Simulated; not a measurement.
# From PBE to G0W0: NaSrYWO6 (F-43m)

Aim: the quasiparticle gap of NaSrYWO6 (F-43m), starting from PBE.

Calculated with an electronic-structure code; PBE, then G0W0 on it, plane waves, PAW.

### 1. Starting point

It takes space group F-43m (No. 216, cubic). The conventional cell has a = 8.344 Å, b = 8.344 Å, c = 8.344 Å, α = 90.00°, β = 90.00°, γ = 90.00°. Nearest to Na lie 12 O at 2.95 Å. Nearest to Sr lie 12 O at 2.95 Å. Nearest to Y lie 6 O at 2.23 Å. W has 6 O at 1.95 Å nearest. Nearest to O lie 1 W at 1.95 Å and 1 Y at 2.23 Å and 2 Sr at 2.95 Å and 2 Na at 2.95 Å. Farther neighbours and most contacts between anions are not listed.

The cell and positions are those that the Materials Project relaxed with its own functionals (PBE, PBE+U or r2SCAN), kept fixed. At the settings of the band run the largest force is still 0.45 eV/Å. Spin-orbit coupling is left out unless a step names it.

### 2. The PBE band structure

The cheap functional maps the bands first; the places of the edges decide which points the dearer methods must see.

This step: DFT, PBE, plane waves, PAW; PAW set soft_1.

The input, input.yaml:

```yaml
crystal:
  lattice:
    - [0.0, 4.17201834, 4.17201834]
    - [4.17201834, 0.0, 4.17201834]
    - [4.17201834, 4.17201834, 0.0]
  atoms:
    - { symbol: Na, position: [0.25, 0.25, 0.25] }
    - { symbol: Sr, position: [0.75, 0.75, 0.75] }
    - { symbol: "Y", position: [0.5, 0.5, 0.5] }
    - { symbol: W, position: [0.0, 0.0, 0.0] }
    - { symbol: O, position: [0.76666543, 0.23333457, 0.23333457] }
    - { symbol: O, position: [0.23333457, 0.76666543, 0.76666543] }
    - { symbol: O, position: [0.76666543, 0.76666543, 0.23333457] }
    - { symbol: O, position: [0.23333457, 0.23333457, 0.76666543] }
    - { symbol: O, position: [0.23333457, 0.76666543, 0.23333457] }
    - { symbol: O, position: [0.76666543, 0.23333457, 0.76666543] }
kpoints:
  mp_grid: { grid: [6, 6, 6] }
  band_path:
    path:
      - [[0.0, 0.0, 0.0], [-0.5, -0.5, 0.0], [-0.375, -0.375, 0.25]]
      - [[-0.375, 0.0, 0.375], [0.0, 0.0, 0.0], [0.0, 0.0, 0.5], [-0.5, -0.25, 0.25], [-0.5, -0.5, 0.0]]
    npoints: 10
hamiltonian:
  xc: pbe
  pseudopotentials: { kind: paw, paw: { folder: soft_1 } }
scf:
  occupations: { method: fermi_dirac, width: 0.02 }
  n_extra_bands: 7
output:
  eigenvalues: true
  forces: true
  stress: true
  write_density: true
  write_potential: true
  elf: true
  volumetric_format: npy
```

Run with:

```console
$ dft run input.yaml --threads 2 --pin off --max-ram 92160MiB --backend cuda --events-out ev --progress --plain --runs-dir out --devices 1 --max-vram 13GiB
```

Numbers of over 12 decimals in the logs are rounded to 6 here.

What it wrote:

```text
scf.n_extra_bands = 7 over 40 filled bands (N_el = 80.0): the run solves 47 bands
GPUs: using 1 of 1 available (devices: 1).
Engine: dft, x86_64-unknown-linux-gnu
Pseudopotentials: kind: paw
Pseudopotential: Na, paw, valence charge 9, recommended cutoff 420 eV (normal), soft_1/Na.paw
Pseudopotential: Sr, paw, valence charge 10, recommended cutoff 420 eV (normal), soft_1/Sr.paw
Pseudopotential: Y, paw, valence charge 11, recommended cutoff 420 eV (normal), soft_1/Y.paw
Pseudopotential: W, paw, valence charge 14, recommended cutoff 420 eV (normal), soft_1/W.paw
Pseudopotential: O, paw, valence charge 6, recommended cutoff 420 eV (normal), soft_1/O.paw
Functional definition: PBE
  parameter kappa = 0.804
  parameter beta = 0.066725
  exchange = pbe_x(kappa = kappa, mu = beta*pi^2/3)
  correlation = pbe_c(beta = beta)
device memory: the entry about to start is reckoned to put 2.5 GiB on a device that reports 55.7 GiB free (of which the cap on the GPU budget leaves the run 13.0 GiB)
GPU FFT provider: cuFFT
GPU libraries: cuBLAS 13.8.2, cuFFT 12.4.0, cuSOLVER 12.3.4
Crystal: 10 atoms, lattice volume = 145.234 Å³
Basis set: ecut = 420 eV, 2741 PW (Γ), exchange–correlation on 80×80×80 points (8 copies of the dense FFT grid, shifted against one another)
Bands: 47, of which v1, the nominal top of the filled ones, is band 40 counted from 1 (39 counted from 0)
Symmetry: 24 space group operations
Space group: F-43m (ITA 216), of the structure as read, at distance tolerance 5.3e-5 Å
k-points: 16 of 216 (time reversal used)
Non-local potential: Na, projectors of the file, l = 0: 3, l = 1: 2, l = 2: 1
Non-local potential: Sr, projectors of the file, l = 0: 3, l = 1: 2, l = 2: 2
Non-local potential: Y, projectors of the file, l = 0: 3, l = 1: 2, l = 2: 2, l = 3: 1
Non-local potential: W, projectors of the file, l = 0: 3, l = 1: 2, l = 2: 2, l = 3: 1
Non-local potential: O, projectors of the file, l = 0: 2, l = 1: 2, l = 2: 1
PAW form: soft (Blöchl's): semilocal exchange-correlation on the pseudo side does not see the compensation charge
PAW one-centre angular grid: Na, 110 points (default); XC on 64 Gauss nodes
PAW one-centre angular grid: Sr, 110 points (default); XC on 64 Gauss nodes
PAW one-centre angular grid: Y, 590 points (default); XC on 64 Gauss nodes
PAW one-centre angular grid: W, 590 points (default); XC on 64 Gauss nodes
PAW one-centre angular grid: O, 110 points (default); XC on 64 Gauss nodes
Initial density: superposition of atomic densities (chi_scale 0.1, normalization cell, long waves kept (reshape's long-wave potential 0.02 eV rms))
Initial wavefunctions: pseudopotential atomic-orbital guess
GPU buffer pool allocated for 64000 grid points (all kernels)
GPU transforms: local potential and band sums: pruned to the plane-wave sphere, on 40×40×40
Functional: x = pbe(κ = 0.804, μ = 0.219515), c = pbe(β = 0.066725)
SCF iter   1: F=—  HF=-22688.253525 eV  |F-HF|=—  |Δ(HF+E_count)|=         —  Δρ=8.64e-2  dr2=2.54e1  ethr=3.10e-3  ⟨swp⟩=11.3  Hψ=3730  notcnv=0
preconditioner: auto → Resta (q_TF=auto, 2.470 Å⁻¹)  ε∞=4.1  [insulator: Δε(μ)=3.197 eV  Ē_g=13.603 eV  σ=0.020 eV  W_gap=1.00  n_scr=26 (ndim 8)  ℏωp=23.9 eV  f_vac=0.000  D(μ)=0.00/eV (n_scr^D=0)  ε∞_Penn≈4.1]
SCF iter   2: F=—  HF=-22682.092478 eV  |F-HF|=—  |Δ(HF+E_count)|=    6.16e0  Δρ=3.46e-2  dr2=1.77e0  ethr=3.10e-3  ⟨swp⟩=3.5  Hψ=1928  notcnv=0  defer=41
SCF iter   3: F=—  HF=-22681.773598 eV  |F-HF|=—  |Δ(HF+E_count)|=   3.19e-1  Δρ=1.44e-2  dr2=3.01e-1  ethr=2.21e-3  ⟨swp⟩=3.5  Hψ=1498  notcnv=0  defer=40
SCF iter   4: F=—  HF=-22681.764644 eV  |F-HF|=—  |Δ(HF+E_count)|=   8.95e-3  Δρ=6.12e-3  dr2=5.36e-2  ethr=3.76e-4  ⟨swp⟩=2.4  Hψ=1154  notcnv=0  defer=40
SCF iter   5: F=—  HF=-22681.781093 eV  |F-HF|=—  |Δ(HF+E_count)|=   1.64e-2  Δρ=1.59e-3  dr2=4.91e-3  ethr=6.70e-5  ⟨swp⟩=3.1  Hψ=1345  notcnv=0  defer=40
SCF iter   6: F=—  HF=-22681.782799 eV  |F-HF|=—  |Δ(HF+E_count)|=   1.71e-3  Δρ=6.58e-4  dr2=1.44e-3  ethr=6.14e-6  ⟨swp⟩=2.2  Hψ=1273  notcnv=0  defer=40
SCF iter   7: F=—  HF=-22681.782663 eV  |F-HF|=—  |Δ(HF+E_count)|=   1.35e-4  Δρ=2.10e-4  dr2=1.45e-4  ethr=1.80e-6  ⟨swp⟩=2.0  Hψ=778  notcnv=0  defer=40
SCF iter   8: F=—  HF=-22681.782601 eV  |F-HF|=—  |Δ(HF+E_count)|=   6.28e-5  Δρ=8.20e-5  dr2=8.67e-6  ethr=1.81e-7  ⟨swp⟩=2.0  Hψ=1254  notcnv=0  defer=40
SCF iter   9: F=—  HF=-22681.782469 eV  |F-HF|=—  |Δ(HF+E_count)|=   1.32e-4  Δρ=1.50e-5  dr2=7.75e-7  ethr=1.08e-8  ⟨swp⟩=2.0  Hψ=1157  notcnv=0  defer=40
SCF iter  10: F=-22681.782469 eV  HF=-22681.782469 eV  |F-HF|=7.91e-9  |Δ(HF+E_count)|=   1.44e-7  Δρ=3.52e-6  dr2=2.89e-8  ethr=1.25e-10  ⟨swp⟩=21.1  Hψ=7969  notcnv=0
SCF 1 converged in 10 iterations: F = -22681.782469 eV  dr2 = 2.89e-8
  Residual-converged pass: ⟨swp⟩=1.0  Hψ=816  notcnv=0  max |occ|·‖R‖ = 7.0e-9 eV (tolerance 1.0e-8 eV)  dr2=2.89e-8  dr2_onsite=1.34e-9  max |Δocc| = 0.0e0
  greatest PAW one-centre occupation: 1.000 electrons in one spin orbital (limit 2), on the W atom at site 3 (counted from 0), in its partial waves of l = 0
device memory: the entry about to start is reckoned to put 2.0 GiB on a device that reports 59.2 GiB free (of which the cap on the GPU budget leaves the run 13.0 GiB)
NSCF: frozen V_eff on 62 k-points
SCF converged after 10 iterations
Free energy (F): -22681.782469 eV
Harris-Foulkes:  -22681.782469 eV  (|F-HF|=7.91e-9)
Internal energy: -22681.782469 eV  (E = F + TS)
E sigma→0 (E₀):  -22681.782469 eV
Fermi energy:    8.507345 eV
--- Per-component energies (eV) ---
  E_band       = -669.798812
  E_kinetic    = 2086.453546
  E_local      = -5854.213591  (includes V_loc(G=0)·N_el)
  E_nonlocal   = 823.952867
  E_hartree    = 2030.483928
  E_xc         = -1089.503889
  E_vxc        = -1189.432348  (∫ρ·V_xc dr)
  E_paw        = -15350.431008  (= ΣΔE_a)
  E_vpaw       = -597.536331  (= ΣTr[D̂ρ^β])
  E_aug_tail   = 0.004794  (compensation charges beyond the density's cutoff)
  E_ewald      = -5328.529115
  E_smearing   = -0.000000  (= −TS)
  E_closure    = -0.000000  (closes the sum)
  Σ components = -22681.782469   (vs F -22681.782469, Δ=0.00e0)
--- Forces (eV/Å), atoms counted from 1 ---
  atom   1  Na    -0.00000000     0.00000000    -0.00000000
  atom   2  Sr     0.00000000    -0.00000000    -0.00000000
  atom   3  Y     -0.00000000     0.00000000    -0.00000000
  atom   4  W      0.00000000     0.00000000     0.00000000
  atom   5  O     -0.45435977    -0.00000000    -0.00000000
  atom   6  O      0.45435977     0.00000000    -0.00000000
  atom   7  O     -0.00000000     0.00000000     0.45435977
  atom   8  O      0.00000000    -0.00000000    -0.45435977
  atom   9  O      0.00000000    -0.45435977    -0.00000000
  atom  10  O     -0.00000000     0.45435977     0.00000000
  max |Σ_I F_I| component: 1.15e-16 eV/Å
--- Stress (GPa, compression-positive) ---
       -3.155687       0.000000      -0.000000
        0.000000      -3.155687       0.000000
       -0.000000       0.000000      -3.155687
  P = ⅓ Tr σ = -3.1557 GPa (-31.557 kbar)
--- Band table (eV; the first three rows and the last of 16) ---
  k-point 0: bands = [... 36 lower, 6.6947, 7.2817, 7.2817, 7.2817, 9.7646, 9.7646, 9.7646, 11.4812, ... 3 higher]
  k-point 1: bands = [... 36 lower, 6.5184, 7.1682, 7.1682, 7.2220, 9.9515, 10.0226, 10.0226, 11.8622, ... 3 higher]
  k-point 2: bands = [... 36 lower, 6.4464, 6.9232, 6.9232, 7.0778, 10.3045, 10.4930, 10.4930, 12.7303, ... 3 higher]
  k-point 15: bands = [... 36 lower, 6.1828, 6.3755, 6.5389, 7.0896, 10.1784, 10.8875, 11.1662, 13.7449, ... 3 higher]
```

Elapsed: 8.9 s, on 1 × NVIDIA H100 80GB HBM3 (shared by 6 runs) with 2 threads of AMD EPYC 7R13 (Zen 3), shared host; peak memory 1 GiB; 9.8 s of CPU time.

The column dr2 measures how far the density is from self-consistency, as an energy; F and HF (Harris–Foulkes) agree once it is small.

This step gave:

- pressure: -3.156 GPa
- filled bands: 40
- gap: 2.454 eV
- valence top at: Γ
- conduction bottom at: X
- least direct gap: 2.477 eV

The gap is indirect, with the least direct gap 0.02 eV higher.

Electronic bands along the path, in eV, zero at the top of the highest nominally filled band:

```tsv
point	band 37	band 38	band 39	band 40	band 41	band 42	band 43	band 44
Γ	-0.59	0.00	0.00	0.00	2.48	2.48	2.48	4.20
halfway	-0.69	-0.42	-0.42	-0.02	2.46	3.32	3.32	5.18
X	-1.18	-0.70	-0.70	-0.03	2.45	3.89	3.89	6.38
halfway	-1.12	-0.86	-0.77	-0.07	2.59	3.83	3.86	6.40
U	-1.02	-0.96	-0.79	-0.19	2.91	3.69	3.77	6.32
jump to K	-1.02	-0.96	-0.79	-0.19	2.91	3.69	3.77	6.32
halfway	-0.81	-0.38	-0.32	-0.17	2.95	3.09	3.24	5.29
Γ	-0.59	0.00	0.00	0.00	2.48	2.48	2.48	4.20
halfway	-0.89	-0.23	-0.23	-0.13	2.85	2.98	2.98	4.99
L	-0.75	-0.50	-0.50	-0.30	3.20	3.44	3.44	6.09
halfway	-0.96	-0.78	-0.51	-0.33	3.26	3.36	3.66	6.20
W	-1.03	-1.02	-0.53	-0.33	3.24	3.32	3.88	6.47
halfway	-0.98	-0.94	-0.80	-0.12	2.72	3.73	3.88	6.45
X	-1.18	-0.70	-0.70	-0.03	2.45	3.89	3.89	6.38
```

Valence density in the ac plane of the conventional cell at fractional y = 0.000, with atoms of Y and W and O within 0.2 Å of it. It is the smooth field of the valence electrons, not physical close to the nuclei.

Ten even steps from '_' (0.0 e/Å³) to '@' (7.6 e/Å³), each cell a mean:
```
##++....==##++..__..--====::____--##**::..--**
==::____..::..______::--::..____..::..____..--
..__________________________________________..
::..________________________________________::
%%--________________..--::________________..**
@@==________________==@@##..______________::##
--..________________--%%**..______________..--
____________________..--::____________________
______________________....____________________
::..______..::..____::==--..____....______..::
==--..__..++##==....++##**--..::**##::____::==
--==..__..**@@++..::**####==..--%%@@--____--==
==::..__..--==::....==**++::__..--==..____::--
....________________..::..__________________..
____________________......____________________
..__________________::++==..________________..
**--________________==@@##::______________..++
@@==________________--**++..______________::##
++::________________......________________..==
....________________________________________..
::..________________......__________________..
**--....::==--____..::==--..____..==--..__::++
##**::..++@@**..__..==--==::____--@@%%::..==##
```
Columns run along a (8.3 Å), rows up along c (8.3 Å), edges of the conventional cell, whose origin can differ from the input's. Atoms in or near the plane, at fractional coordinates: Y at (0.50, 0.00), Y at (0.00, 0.50), W at (0.00, 0.00), W at (0.50, 0.50), O at (0.23, 0.00), O at (0.73, 0.50), O at (0.77, 0.00), O at (0.27, 0.50), O at (0.00, 0.23), O at (0.50, 0.73), O at (0.50, 0.27), O at (0.00, 0.77).

ELF in the ac plane of the conventional cell at fractional y = 0.000, with atoms of Y and W and O within 0.2 Å of it. It is the smooth field of the valence electrons, not physical close to the nuclei.

Ten even steps from '0' (0.01) to '9' (0.83), each cell a mean:
```
57468798379899359788466
75258997148997149997236
43224763013431025763124
88511220034554101210378
69830000379998510001698
69840000489679720002797
99730000389689610001599
55300221158887301210245
43103664223442136751013
98417998425763279984179
89638978647566488795399
69738858657257486695498
99528989537775389994389
76215887313542258873147
32102442135664213430013
87510000279888410000378
89840000488579620002699
59840000489899620002797
89720000258887300001488
66312441012331003431256
53137885125764137885224
77369997269998359998357
37568588379689459668475
```
Columns run along a (8.3 Å), rows up along c (8.3 Å), edges of the conventional cell, whose origin can differ from the input's. Atoms in or near the plane, at fractional coordinates: Y at (0.50, 0.00), Y at (0.00, 0.50), W at (0.00, 0.00), W at (0.50, 0.50), O at (0.23, 0.00), O at (0.73, 0.50), O at (0.77, 0.00), O at (0.27, 0.50), O at (0.00, 0.23), O at (0.50, 0.73), O at (0.50, 0.27), O at (0.00, 0.77).

(Part 1 of 2 ends here.)

[Paths, hosts, dates, memory and timing lines, banners, echoed tables and standing remarks are left out of the program output.]

[Logs are printed without paths, hosts, clocks, repeated set-up lines and the standing remarks that a program may print on its own settings, such as how far it seeks lower states.]

[Runs of the session that timed out or met a known fault of the program may be left out.]

[Cells called generated may have been cut or substituted from an entry of the Crystallography Open Database or the Materials Project.]

[Hosts, paths, dates, database ids (printed as entryN), source tags and the programs' standing remarks are cut or masked in the printed files.]
